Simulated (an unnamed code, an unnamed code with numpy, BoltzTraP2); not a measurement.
# Strain and the band edges of NaNiO2, part 2 of 2

Wanted: volume and shear deformation potentials of NaNiO2, with elastic constants from the same runs. The cell was relaxed beforehand at this level; its volume lies 0.5 % under that of the starting entry.

unnamed code; DFT PBEsol+U, scalar-relativistic, plane waves, PAW.

So far. Step 5 (Strained cell: uniform, -0.5 %): The pressure is 1.77 GPa.

## Step 8: Strained cell: along y, +0.5 %

A stretch along y gives the potentials and stresses for that axis.

File input.yaml:

```yaml
crystal:
  lattice:
    - [2.6711090118, -1.4328500561, -0.0061037126]
    - [2.6711090118, 1.4328500561, -0.0061037126]
    - [-1.9741805741, 0.0, 5.2157604258]
  atoms:
    - { symbol: Na, position: [0.5, 0.5, 0.5] }
    - { symbol: Ni, position: [0.0, 0.0, 0.0], spin: 1.17 }
    - { symbol: O, position: [0.2860120509, 0.2860120509, 0.8028739741] }
    - { symbol: O, position: [0.7139879491, 0.7139879491, 0.1971260259] }
kpoints:
  mp_grid: { grid: [12, 12, 6] }
hamiltonian:
  xc: pbesol
  hubbard: { sites: [{ species: Ni, l: d, u_eff: 6.2 }] }
scf:
  occupations: { method: gaussian, width: 0.01 }
  n_extra_bands: 7
output:
  forces: true
  stress: true
  eigenvalues: true
  populations: true
  eigenstates:
    kpoints:
      - [-0.144297977, 0.144297977, 0.5]
      - [-0.131316997, -0.391363753, -0.036902396]
      - [-0.391363753, -0.131316997, -0.036902396]
      - [0.0, 0.0, 0.5]
  write_potential: true
  volumetric_format: npy
magnetization:
  spin_polarized: true
relax:
  adjacent_minimum: "off"
  f_tol: 0.002
  max_steps: 30
```

Command:

```bash
dft run input.yaml --threads 2 --pin off --max-ram 5120MiB --backend cpu --events-out ev --progress --plain --runs-dir out
```

Numbers of over 12 decimals in the logs are rounded to 6 here.

The program printed:

```text
[...]
Crystal: 4 atoms, lattice volume = 39.890 Å³
Basis set: ecut = 420 eV, 775 PW (Γ), exchange–correlation on 48×48×80 points (8 copies of the dense FFT grid, shifted against one another)
Bands: 27, of which v1, the nominal top of the filled ones, is band 20 counted from 1 (19 counted from 0)
Symmetry: 4 space group operations
[...]
- { symbol: Ni, position: [0, 0, 0] }
    - { symbol: O, position: [0.286088, 0.286088, 0.803234] }
    - { symbol: O, position: [0.713912, 0.713912, 0.196766] }
--- Löwdin populations: 4 sites ---
  site symbol       q [e]    m [muB]
     0     Na      8.2754     0.0061
     1     Ni     16.7803     1.1078
     2      O      6.8895    -0.0600
     3      O      6.8895    -0.0600
  spilling = 0.004238 (of n_electrons = 39.000000)
[key lines of the parts left out:]
SCF converged after 2 iterations
Magnetization: 1.0000 μB (20.0000 up, 19.0000 down)
Free energy (F): -8399.732247 eV
Fermi energy:    9.004309 eV
P = ⅓ Tr σ = -0.6292 GPa (-6.292 kbar)
```

Run time: 34 s. Hardware: 2 threads of AMD EPYC 9R45, shared host; peak memory 0.95 GiB.

From the run's Fermi level; bands 1 to 39 are filled; both spin channels merged, filled and empty levels each in order. Levels at the listed points:

| k1 | k2 | k3 | band 37 (eV) | band 38 (eV) | band 39 (eV) | band 40 (eV) | band 41 (eV) | band 42 (eV) |
| --- | --- | --- | --- | --- | --- | --- | --- | --- |
| -0.1443 | 0.1443 | 0.5 | -1.437 | -1.115 | -0.4679 | 0.022 | 1.902 | 2.703 |
| -0.1313 | -0.3914 | -0.0369 | -1.713 | -1.45 | -0.617 | 0.1303 | 2.001 | 2.774 |
| -0.3914 | -0.1313 | -0.0369 | -1.713 | -1.45 | -0.617 | 0.1303 | 2.001 | 2.774 |
| 0 | 0 | 0.5 | -1.169 | -1.146 | -0.0622 | 1.217 | 2.813 | 2.832 |

## Step 9: Strained cell: along y, -0.5 %

The opposite sign, so that central differences cancel the even orders.

input.yaml, as its differences from that of step 8:

```diff
@@ -2,4 +2,4 @@
   lattice:
-    - [2.6711090118, -1.4328500561, -0.0061037126]
-    - [2.6711090118, 1.4328500561, -0.0061037126]
+    - [2.6711090118, -1.4185928416, -0.0061037126]
+    - [2.6711090118, 1.4185928416, -0.0061037126]
     - [-1.9741805741, 0.0, 5.2157604258]
```

The program printed:

```text
[...]
Crystal: 4 atoms, lattice volume = 39.493 Å³
Basis set: ecut = 420 eV, 767 PW (Γ), exchange–correlation on 48×48×80 points (8 copies of the dense FFT grid, shifted against one another)
Bands: 27, of which v1, the nominal top of the filled ones, is band 20 counted from 1 (19 counted from 0)
Symmetry: 4 space group operations
[...]
- { symbol: Ni, position: [0, 0, 0] }
    - { symbol: O, position: [0.285905, 0.285905, 0.802507] }
    - { symbol: O, position: [0.714095, 0.714095, 0.197493] }
--- Löwdin populations: 4 sites ---
  site symbol       q [e]    m [muB]
     0     Na      8.2744     0.0056
     1     Ni     16.7808     1.0751
     2      O      6.8899    -0.0431
     3      O      6.8899    -0.0431
  spilling = 0.004229 (of n_electrons = 39.000000)
[key lines of the parts left out:]
SCF converged after 7 iterations
Magnetization: 1.0000 μB (20.0000 up, 19.0000 down)
Free energy (F): -8399.732229 eV
Fermi energy:    9.191139 eV
P = ⅓ Tr σ = 0.6551 GPa (6.551 kbar)
```

The job ended after 30 s (2 threads; peak memory 0.92 GiB; 58 s of CPU time).

From the run's Fermi level; bands 1 to 39 are filled; both spin channels merged, filled and empty levels each in order. Levels at the listed points:

```
     k1       k2       k3  band 37 (eV)  band 38 (eV)  band 39 (eV)  band 40 (eV)  band 41 (eV)  band 42 (eV)
-0.1443   0.1443      0.5        -1.472        -1.147       -0.5232        0.0598         1.824         2.618
-0.1313  -0.3914  -0.0369        -1.781        -1.496       -0.6679        0.1646         1.916         2.696
-0.3914  -0.1313  -0.0369        -1.781        -1.496       -0.6679        0.1646         1.916         2.696
      0        0      0.5        -1.222        -1.215       -0.1087         1.259         2.739         2.747
```

## Step 10: Strained cell: along z, +0.5 %

A stretch along z gives the potentials and stresses for that axis.

The cell differs from the one that the last finished run ended in (c 5.577 → 5.601 Å, γ 55.9 → 56.2°; other edges change by under 0.2 %).

input.yaml, as its differences from that of step 9:

```diff
@@ -2,5 +2,5 @@
   lattice:
-    - [2.6711090118, -1.4185928416, -0.0061037126]
-    - [2.6711090118, 1.4185928416, -0.0061037126]
-    - [-1.9741805741, 0.0, 5.2157604258]
+    - [2.6711090118, -1.4257214488, -0.0061342311]
+    - [2.6711090118, 1.4257214488, -0.0061342311]
+    - [-1.9741805741, 0.0, 5.2418392279]
   atoms:
```

The program printed:

```text
[...]
Crystal: 4 atoms, lattice volume = 39.890 Å³
Basis set: ecut = 420 eV, 775 PW (Γ), exchange–correlation on 48×48×80 points (8 copies of the dense FFT grid, shifted against one another)
Bands: 27, of which v1, the nominal top of the filled ones, is band 20 counted from 1 (19 counted from 0)
Symmetry: 4 space group operations
[...]
- { symbol: Ni, position: [0, 0, 0] }
    - { symbol: O, position: [0.286248, 0.286248, 0.803311] }
    - { symbol: O, position: [0.713752, 0.713752, 0.196689] }
--- Löwdin populations: 4 sites ---
  site symbol       q [e]    m [muB]
     0     Na      8.2751     0.0060
     1     Ni     16.7800     1.0959
     2      O      6.8898    -0.0539
     3      O      6.8898    -0.0539
  spilling = 0.004239 (of n_electrons = 39.000000)
[key lines of the parts left out:]
SCF converged after 2 iterations
Magnetization: 1.0000 μB (20.0000 up, 19.0000 down)
Free energy (F): -8399.732427 eV
Fermi energy:    9.034151 eV
P = ⅓ Tr σ = -0.5109 GPa (-5.109 kbar)
```

Elapsed: 34 s, on 2 threads; peak memory 0.95 GiB; 66 s of CPU time.

From the run's Fermi level; bands 1 to 39 are filled; both spin channels merged, filled and empty levels each in order. Levels at the listed points:

```csv
k1,k2,k3,band 37 (eV),band 38 (eV),band 39 (eV),band 40 (eV),band 41 (eV),band 42 (eV)
-0.1443,0.1443,0.5,-1.451,-1.124,-0.4946,0.0361,1.869,2.663
-0.1313,-0.3914,-0.0369,-1.744,-1.475,-0.6407,0.14,1.966,2.741
-0.3914,-0.1313,-0.0369,-1.744,-1.475,-0.6407,0.14,1.966,2.741
0,0,0.5,-1.181,-1.169,-0.0811,1.233,2.779,2.79
```

## Step 11: Strained cell: along z, -0.5 %

The same strain reversed: the difference of the two runs gives the linear term.

The cell differs from the one that the last finished run ended in (c 5.601 → 5.552 Å).

input.yaml, as its differences from that of step 10:

```diff
@@ -2,5 +2,5 @@
   lattice:
-    - [2.6711090118, -1.4257214488, -0.0061342311]
-    - [2.6711090118, 1.4257214488, -0.0061342311]
-    - [-1.9741805741, 0.0, 5.2418392279]
+    - [2.6711090118, -1.4257214488, -0.006073194]
+    - [2.6711090118, 1.4257214488, -0.006073194]
+    - [-1.9741805741, 0.0, 5.1896816237]
   atoms:
```

The program printed:

```text
[...]
Crystal: 4 atoms, lattice volume = 39.493 Å³
Basis set: ecut = 420 eV, 771 PW (Γ), exchange–correlation on 48×48×80 points (8 copies of the dense FFT grid, shifted against one another)
Bands: 27, of which v1, the nominal top of the filled ones, is band 20 counted from 1 (19 counted from 0)
Symmetry: 4 space group operations
[...]
- { symbol: Ni, position: [0, 0, 0] }
    - { symbol: O, position: [0.285770, 0.285770, 0.802438] }
    - { symbol: O, position: [0.714230, 0.714230, 0.197562] }
--- Löwdin populations: 4 sites ---
  site symbol       q [e]    m [muB]
     0     Na      8.2748     0.0057
     1     Ni     16.7811     1.0865
     2      O      6.8896    -0.0489
     3      O      6.8896    -0.0489
  spilling = 0.004228 (of n_electrons = 39.000000)
[key lines of the parts left out:]
SCF converged after 2 iterations
Magnetization: 1.0000 μB (20.0000 up, 19.0000 down)
Free energy (F): -8399.732425 eV
Fermi energy:    9.161261 eV
P = ⅓ Tr σ = 0.5241 GPa (5.241 kbar)
```

Run time: 34 s. Hardware: 2 threads; peak memory 0.95 GiB; 66 s of CPU time.

From the run's Fermi level; bands 1 to 39 are filled; both spin channels merged, filled and empty levels each in order. Levels at the listed points:

```
     k1       k2       k3  band 37 (eV)  band 38 (eV)  band 39 (eV)  band 40 (eV)  band 41 (eV)  band 42 (eV)
-0.1443   0.1443      0.5        -1.459        -1.137       -0.4964        0.0455         1.855         2.658
-0.1313  -0.3914  -0.0369         -1.75        -1.471        -0.644        0.1548          1.95         2.728
-0.3914  -0.1313  -0.0369         -1.75        -1.471        -0.644        0.1548          1.95         2.728
      0        0      0.5        -1.203          -1.2       -0.0896         1.244         2.772         2.788
```

## Step 12: Deformation potentials

Levels of different cells share no zero. Differences between bands need none; single edges are taken against the potential at the nuclei.

This step: DFT PBEsol+U, scalar-relativistic, plane waves, PAW (unnamed code with numpy post-processing).

This step gave:

```
modulus for uniform scaling (Voigt)     : 113.1 GPa
conduction volume potential             : -2.901 eV, from the electrostatic potential at the nuclei
valence volume potential                : -1.17 eV, from the electrostatic potential at the nuclei
longitudinal constants                  : 197.3, 255.5, 195.6 GPa, along x, y and z of the run's Cartesian frame, ions relaxed
effective acoustic potentials           : 5.14, 2.97 eV, electrons and holes, as the scattering model takes them: the volume part, with a shear part where a uniaxial potential or b and d were obtained; below cubic symmetry the r.m.s. over the strain directions that were run, each counted once
volume deformation potential of the gap : -1.731 eV, dE_gap/dlnV
```

Central differences at +-0.005; hydro per unit volume strain; mean over a degenerate set; potential at the nuclei: smooth potential under a Gaussian of 0.2 Å, mean over atoms; neither reference gives absolute potentials. Deformation, by row:

```csv
strain,band,point,kx (Å⁻¹),ky (Å⁻¹),kz (Å⁻¹),"dE/d(strain), from the electrostatic potential at the nuclei (eV)",the same from the deepest semicore band (eV),lowest branch less the mean (eV),highest branch less the mean (eV)
hydro,conduction,"(0.14,-0.14,-0.5)",-0.001,0.636,-0.603,-2.901,-,-,-
hydro,conduction,"(0.13,0.39,0.04)",-0.615,-0.573,-0.277,-3.041,-,-,-
hydro,valence,A,-0.001,0,-0.603,-1.17,-,-,-
xx,conduction,"(0.14,-0.14,-0.5)",-0.001,0.636,-0.603,-0.174,-,-,-
xx,conduction,"(0.13,0.39,0.04)",-0.615,-0.573,-0.277,-0.437,-,-,-
xx,valence,A,-0.001,0,-0.603,-4.732,-,-,-
yy,conduction,"(0.14,-0.14,-0.5)",-0.001,0.636,-0.603,-8.904,-,-,-
yy,conduction,"(0.13,0.39,0.04)",-0.615,-0.573,-0.277,-8.553,-,-,-
yy,valence,A,-0.001,0,-0.603,-0.47,-,-,-
zz,conduction,"(0.14,-0.14,-0.5)",-0.001,0.636,-0.603,0.163,-,-,-
zz,conduction,"(0.13,0.39,0.04)",-0.615,-0.573,-0.277,-0.371,-,-,-
zz,valence,A,-0.001,0,-0.603,1.956,-,-,-
```

One per cent more volume, by uniform scaling, moves the gap of 0.13 eV by -17 meV.

## Step 13: What came out

| Property | Result |
| --- | --- |
| modulus for uniform scaling (Voigt) | 113.1 GPa |
| conduction volume potential | -2.901 eV, from the electrostatic potential at the nuclei |
| valence volume potential | -1.17 eV, from the electrostatic potential at the nuclei |
| longitudinal constants | 197.3, 255.5, 195.6 GPa, along x, y and z of the run's Cartesian frame, ions relaxed |
| effective acoustic potentials | 5.14, 2.97 eV, electrons and holes, as the scattering model takes them: the volume part, with a shear part where a uniaxial potential or b and d were obtained; below cubic symmetry the r.m.s. over the strain directions that were run, each counted once |
| volume deformation potential of the gap | -1.731 eV, dE_gap/dlnV |

The gap changes by -1.73 eV per unit of uniform volume strain; no pressure coefficient is given, since the simple scheme used here fails for monoclinic and triclinic cells, for very soft cells and where levels near the edge can cross. Uniform shrinking of the cell opens the gap. Differences between bands need no reference. Shifts of a single edge depend on the reference, and the one used here is not absolute. The cell carries a net moment that comes from the starting order; the ground state may order otherwise, with other bands. Heavy hole masses rest on level differences of a few meV, which the changing plane-wave count disturbs at this cutoff; they can be off by a quarter. With a net moment the two band edges can belong to opposite spins, so this gap need not be an optical one.

[Launcher and loader lines and one remark on files are left out of these logs.]

[Logs are printed without paths, hosts, clocks, repeated set-up lines and the standing remarks that a program may print on its own settings, such as how far it seeks lower states.]

[Hosts, paths, dates, database ids (printed as entryN), source tags and the programs' standing remarks are cut or masked in the printed files.]
